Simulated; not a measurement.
Records of electronic-structure calculations.

```cif
data_zro2
_symmetry_space_group_name_H-M 'P2_1/c'
_symmetry_Int_Tables_number 14
_cell_length_a 5.1278
_cell_length_b 5.2113
_cell_length_c 5.2958
_cell_angle_alpha 90.000
_cell_angle_beta 99.607
_cell_angle_gamma 90.000
_cell_volume 139.53
loop_
_atom_site_label
_atom_site_type_symbol
_atom_site_symmetry_multiplicity
_atom_site_Wyckoff_symbol
_atom_site_fract_x
_atom_site_fract_y
_atom_site_fract_z
_atom_site_occupancy
Zr1 Zr 4 e 0.72284 0.95673 0.79052 1
O1 O 4 e 0.07003 0.16345 0.84128 1
O2 O 4 e 0.55135 0.25772 0.02048 1
_calc_subject 'ZrO2 (P2_1/c) as a reference phase'
_calc_method 'plane-wave PAW DFT, PBEsol; relaxation of a reference phase for chemical potentials; PAW set soft_1'
_calc_program 'unnamed code'
_calc_settings 'cutoff 420 eV, 5×5×5 k-mesh, smearing width 0.01 eV, PAW set soft 1'
_calc_cost '1 run, 25 s in all on 4 threads of Intel Xeon Platinum 8375C at 2.90GHz (Ice Lake), shared host (the runs of this entry)'
_calc_formation_energy_from_zr_hcp_and_o_o2_molecule '-3.521 eV/atom'
_calc_volume_per_atom_start_and_end '11.81 and 11.63 Å³'
_calc_cell_vectors_at_the_end_lengths '5.128, 5.211, 5.296 Å'
```

[Logs are printed without paths, hosts, clocks, repeated set-up lines and the standing remarks that a program may print on its own settings, such as how far it seeks lower states.]

[Hosts, paths, dates, database ids (printed as entryN), source tags and the programs' standing remarks are cut or masked in the printed files.]
